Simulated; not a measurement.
# GdAlGa: parallel and opposed starts, part 2 of 2

Aim: find out whether GdAlGa carries moments, and which collinear order costs least.

Plane-wave spin-polarised DFT; first run at PBEsol with U = 6 eV on Gd f; each input names its own settings.

So far, largest site moment (μB): step 2 (start 1: ferro +) 7.12; step 3 (order 2, typed as antiferro q=(0,0,1/2) +−) 7.11.

## (4) Order 3, typed as antiferro q=(0,1/2,0) +−

Level of this step: PBEsol with U = 6 eV on Gd f; plane-wave spin-polarised DFT, collinear, default PAW files, self-consistent single point.

The density is converged from the given moments; the state reached depends on that start.

This order needs a doubled cell of 6 atoms.

This run holds the same structure in another cell (b 4.450 → 8.900 Å, c 7.429 → 3.714 Å).

File input.yaml:

```yaml
crystal:
  lattice:
    - [4.4499260338, 0.0, 0.0]
    - [-4.4499260338, 7.7074979804, 0.0]
    - [0.0, 0.0, 3.714484]
  atoms:
    - { symbol: Gd, position: [0.66666667, 0.166666665, 0.0], spin: 7.0 }
    - { symbol: Gd, position: [0.66666667, 0.666666665, 0.0], spin: -7.0 }
    - { symbol: Al, position: [0.0, 0.0, 0.5] }
    - { symbol: Al, position: [0.0, 0.5, 0.5] }
    - { symbol: Ga, position: [0.33333333, 0.333333335, 0.5] }
    - { symbol: Ga, position: [0.33333333, 0.833333335, 0.5] }
magnetization:
  spin_polarized: true
kpoints:
  mp_grid: { grid: [10, 5, 10] }
hamiltonian:
  xc: pbesol
  hubbard:
    sites: [{ species: Gd, l: f, u_eff: 6.0 }]
    projectors: ortho-atomic
scf:
  occupations: { method: fermi_dirac, width: 0.1 }
  lower_state_search: "off"
checkpoint:
  write: ground.run
  compress: false
  write_wavefunctions: false
  write_every: 100000
```

Started as:

```bash
dft run input.yaml --threads 4 --pin off --max-ram 8192MiB --backend cpu --events-out ev --progress --plain --runs-dir out
```

Numbers of over 12 decimals in the logs are rounded to 6 here.

Output:

```text
[...]
Crystal: 6 atoms, lattice volume = 127.399 Å³
Basis set: ecut = 420 eV, 2503 PW (Γ)
Bands: 50, of which v1, the nominal top of the filled ones, is band 34 counted from 1 (33 counted from 0)
Symmetry: 4 space group operations
[...]
k-points: 108 of 500 (time reversal used)
[...]
Starting moments: Σ|m| = 14 μB on 2 of 6 sites
[...]
Per-site moments (μB) at R_I (Å): [(7.141605, 1.307694), (-7.141605, 1.307694), (0.00154549, 1.059781), (-0.00154549, 1.059781), (-0.00121293, 1.059781), (0.00121293, 1.059781)]
Free energy (F): -26994.746504 eV
[...]
Internal energy: -26994.662755 eV  (E = F + TS)
E sigma→0 (E₀):  -26994.704629 eV
Entropy (-TS):   -0.083750 eV (-13.958 meV/atom)
Fermi energy:    11.075515 eV
[...]
Occupation matrices written to <dir>
[key lines of the parts left out:]
SCF converged after 18 iterations
Magnetization: 0.0000 μB (34.0000 up, 34.0000 down)
```

It took 38 s on 4 threads of Arm Neoverse V2, shared host; peak memory 1.2 GiB.

Site moment by atom:

| atom | site moment (μB) |
| --- | --- |
| Gd1 | 7.14 |
| Gd2 | -7.14 |
| Al3 | 0.00 |
| Al4 | 0.00 |
| Ga5 | 0.00 |
| Ga6 | 0.00 |

The run ends antiferromagnetic, with moments up to 7.14 μB, 1.83 meV an atom below the first run in free energy.

## (5) Start 4: antiferro q=(0,1/2,1/2) +−

The density is converged from the given moments; the state reached depends on that start.

The cell is doubled to 6 atoms to hold this order.

This run holds the same structure in another cell (c 3.714 → 5.796 Å, α 90.0 → 39.9°, β 90.0 → 112.6°).

input.yaml, the sections that differ from step 4:

```yaml
crystal:
  lattice:
    - [4.4499260338, 0.0, 0.0]
    - [-4.4499260338, 7.7074979804, 0.0]
    - [-2.2249630169, 3.8537489902, 3.714484]
  atoms:
    - { symbol: Gd, position: [0.66666667, 0.166666665, 0.0], spin: 7.0 }
    - { symbol: Gd, position: [0.66666667, 0.666666665, 0.0], spin: -7.0 }
    - { symbol: Al, position: [0.0, 0.75, 0.5] }
    - { symbol: Al, position: [0.0, 0.25, 0.5] }
    - { symbol: Ga, position: [0.33333333, 0.083333335, 0.5] }
    - { symbol: Ga, position: [0.33333333, 0.583333335, 0.5] }
# magnetization, kpoints, hamiltonian, scf, checkpoint: as in step 4
```

Output:

```text
[...]
Crystal: 6 atoms, lattice volume = 127.399 Å³
Basis set: ecut = 420 eV, 2503 PW (Γ)
Bands: 50, of which v1, the nominal top of the filled ones, is band 34 counted from 1 (33 counted from 0)
Symmetry: 4 space group operations
[...]
k-points: 93 of 500 (time reversal used)
[...]
Starting moments: Σ|m| = 14 μB on 2 of 6 sites
[...]
Per-site moments (μB) at R_I (Å): [(7.159081, 1.307694), (-7.159081, 1.307694), (6.35781415693075e-17, 1.059781), (-2.6097788018432617e-16, 1.059781), (-5.123126475674127e-16, 1.059781), (5.305728290581487e-16, 1.059781)]
Free energy (F): -26994.757296 eV
[...]
Internal energy: -26994.679307 eV  (E = F + TS)
E sigma→0 (E₀):  -26994.718302 eV
Entropy (-TS):   -0.077989 eV (-12.998 meV/atom)
Fermi energy:    11.084151 eV
[...]
Occupation matrices written to <dir>
[key lines of the parts left out:]
SCF converged after 13 iterations
Magnetization: 0.0000 μB (34.0000 up, 34.0000 down)
```

Run time: 21 s. Hardware: 4 threads; peak memory 1.1 GiB; 83 s of CPU time.

The run ends antiferromagnetic, with moments up to 7.16 μB, 3.63 meV an atom below the first run in free energy.

## (6) The states side by side

Lowest of the starts tried; no proof of the ground state. Ranking, by row:

| typed order | final state | order kept | energy over the lowest (meV an atom) | energy (meV a magnetic atom) | largest moment (μB) | net moment (μB a cell) | atoms |
| --- | --- | --- | --- | --- | --- | --- | --- |
| antiferro q=(0,1/2,1/2) +- | antiferromagnetic | yes | 0 | 0 | 7.159 | 0 | 6 |
| antiferro q=(0,1/2,0) +- | antiferromagnetic | yes | 1.799 | 5.396 | 7.142 | 0 | 6 |
| ferro + | ferromagnetic | yes | 3.626 | 10.88 | 7.124 | 7.22 | 3 |
| antiferro q=(0,0,1/2) +- | antiferromagnetic | yes | 4.662 | 13.99 | 7.111 | 0 | 6 |

## (7) Do the couplings give these energies?

Couplings from a run on the lowest state (constrained moments), for some of the shells:

| pair | distance (Å) | mean J (meV) | range within the shell (meV) |
| --- | --- | --- | --- |
| Gd–Gd | 3.71 | -0.601 | 0 |
| Gd–Gd | 4.45 | -1.13 | 0.039 |
| Gd–Gd | 5.80 | 0.363 | 0.015 |
| Gd–Gd | 7.43 | -0.542 | 0 |
| Gd–Gd | 7.71 | 0.0442 | 0 |
| Gd–Gd | 8.56 | -0.164 | 0.010 |
| Gd–Gd | 8.66 | -0.0928 | 0.0062 |
| Gd–Gd | 8.90 | 0.0654 | 0 |

With E = −Σ J e·e over ordered pairs, summed pair by pair out to 11.77 Å, the orders cost (meV a magnetic atom):

| typed order | self-consistent | from the couplings |
| --- | --- | --- |
| antiferro q=(0,1/2,1/2) +- | 0.0 | 0.0 |
| antiferro q=(0,1/2,0) +- | 5.4 | 4.5 |
| ferro + | 10.9 | 11.5 |
| antiferro q=(0,0,1/2) +- | 14.0 | 13.5 |

## (8) Outcome

```yaml
lowest_state_found: antiferromagnetic (typed antiferro q=(0,1/2,1/2) +−)
largest_site_moment_in_that_state: 7.16 μB
net_moment_a_cell_in_that_state: 0 μB
next_state: antiferromagnetic, 5.40 meV a magnetic atom higher
```

In words: Of the runs that finished, the antiferromagnetic state from the start «antiferro q=(0,1/2,1/2) +−» lies lowest, with moments up to 7.16 μB, 5.4 meV a magnetic atom below the next, another antiferromagnetic state. The moments on Gd change by no more than 1 % between the orders, so they keep their size. A coupling run on the lowest state with moments reads a negative rotation (-4.5 meV a cell at q = (0.40, -0.40, -0.20) of its cell, a point of a coarse mesh), so another order, collinear or not, may lie lower; for orders in the ranking the self-consistent energies outweigh this reading. The couplings rank the orders as the self-consistent runs do; the largest miss is 0.941 meV, on an order at 5.40 meV. These are free energies at a smearing of 0.1 eV.

To bear in mind: Only free energies at a smearing of 0.1 eV are compared; with states at the Fermi level the differences shift at zero width. Only the starts of this study were tried; further patterns, canted and longer-period orders are not in the ranking. The cell is a computed entry of a database, at its computed volume; whether it is the phase that this substance takes at low temperature was not checked, so the results belong to this structure alone. The program's own search for lower states was off in the run that this rests on. The 4f shell is half filled, so it carries no orbital moment to first order.

[Logs and program files are shortened in this print: banners, set-up blocks, solver, clock and traceback lines can be left out without a mark of their own.]

[Logs are printed without paths, hosts, clocks, repeated set-up lines and the standing remarks that a program may print on its own settings, such as how far it seeks lower states.]

[Hosts, paths, dates, database ids (printed as entryN), source tags and the programs' standing remarks are cut or masked in the printed files.]

[Where a cell is said to come from a database of computed structures, the database is the Materials Project.]
